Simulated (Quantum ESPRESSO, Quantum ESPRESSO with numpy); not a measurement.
## ZnSe (Stilleite): gap against imposed strain, fitted and tested on a withheld row

System: ZnSe (Stilleite), 1 Zn and 1 Se in the cell. From the study “ZnSe (Stilleite) under biaxial strain, [111] free”.

Method: DFT PBE, scalar-relativistic, plane waves, PseudoDojo norm-conserving pseudopotentials, table sr-pbe-0.4.1-standard (Quantum ESPRESSO 7.5). Settings shared by all rows: cutoff 86 Ry, 6×6×6 k-mesh. Under compression the gap changes by +12 meV for each per cent of compression (line through 5 points, worst residual 4 meV). Under tension the gap changes by -104 meV for each per cent of tension (line through 5 points, worst residual 2 meV). The strain splits the valence top: the next level lies 96 meV below it at -1 % and 80 meV below it at +1 %. Without spin–orbit coupling, spacings that are not well above its splitting, and the hole masses, are not those of the real crystal. Semilocal functionals usually give gaps that are too small, and light masses that are too light along with them. Spin–orbit coupling is left out, which can shift and split bands of the heavier elements.

In-plane strain imposed, axis [111] free.

The table, with one value held back:

| imposed strain | gap (eV) |
| --- | --- |
| -0.02 | 1.1837 |
| -0.015 | 1.1836 |
| -0.01 | 1.1785 |
| -0.005 | ? |
| 0 | 1.1594 |
| 0.005 | 1.1041 |
| 0.01 | 1.0506 |
| 0.015 | 0.9994 |
| 0.02 | 0.9511 |

Q: What gap should the row at imposed strain = -0.005 hold? Fit a suitable law to the other rows.

**Law.** Strain of this kind splits degenerate edges, and another branch bounds the gap on each side of zero, so two straight lines meet in a kink at x = 0, where x is the imposed strain. In symbols, E_g = c0 + c1 min(x, 0) + c2 max(x, 0), with gap in eV.

**Fit.** Least squares on 8 rows gives c0 = 1.15905, c1 = -1.45607 and c2 = -10.5508.

| imposed strain | computed | fit | computed − fit |
| --- | --- | --- | --- |
| -0.02 | 1.1837 | 1.18817 | -0.00447 |
| -0.015 | 1.1836 | 1.18089 | 0.00271 |
| -0.01 | 1.1785 | 1.17361 | 0.00489 |
| 0 | 1.1594 | 1.15905 | 0.00035 |
| 0.005 | 1.1041 | 1.10630 | -0.00220 |
| 0.01 | 1.0506 | 1.05354 | -0.00294 |
| 0.015 | 0.9994 | 1.00079 | -0.00139 |
| 0.02 | 0.9511 | 0.94803 | 0.00307 |

The gap moves by 14.6 meV for each per cent of compression and by -106 meV for each per cent of tension.

**Prediction.** At imposed strain = -0.005 the law predicts 1.16633 eV. The computed value is 1.1703 eV, 0.00397 above the prediction (0.3 % of it). The row lies between fitted rows, so this is an interpolation. The miss is 1.3 times the rms residual of the fit, 0.00309.

Wall times in the study that this comes from, which may hold more runs than are used here (Quantum ESPRESSO's pw.x, PBE, ZnSe, 2 atoms, cutoff 86 Ry), all on 4 MPI ranks of Arm Neoverse V2, shared host:

| run | k-mesh | dense mesh | runs | wall time |
| --- | --- | --- | --- | --- |
| SCF | 6×6×6 | – | 3 | 5.4 to 7 s each |
| cell relaxation | 6×6×6 | – | 1 | 31 s |
| states at fixed density | 14×14×14 | 14×14×14 | 1 | 19 s |
| bands at fixed density | – | – | 18 | 10 to 23 s each |
| relaxation of atoms | 6×6×6 | – | 17 | 38 to 51 s each |
| states at fixed density | 12×12×12 | 12×12×12 | 8 | 35 to 37 s each |

Each time is that of one step. Some steps read the files of earlier runs, which need not all be listed here.

[Hosts, paths, dates, database ids (printed as entryN), source tags and the programs' standing remarks are cut or masked in the printed files.]
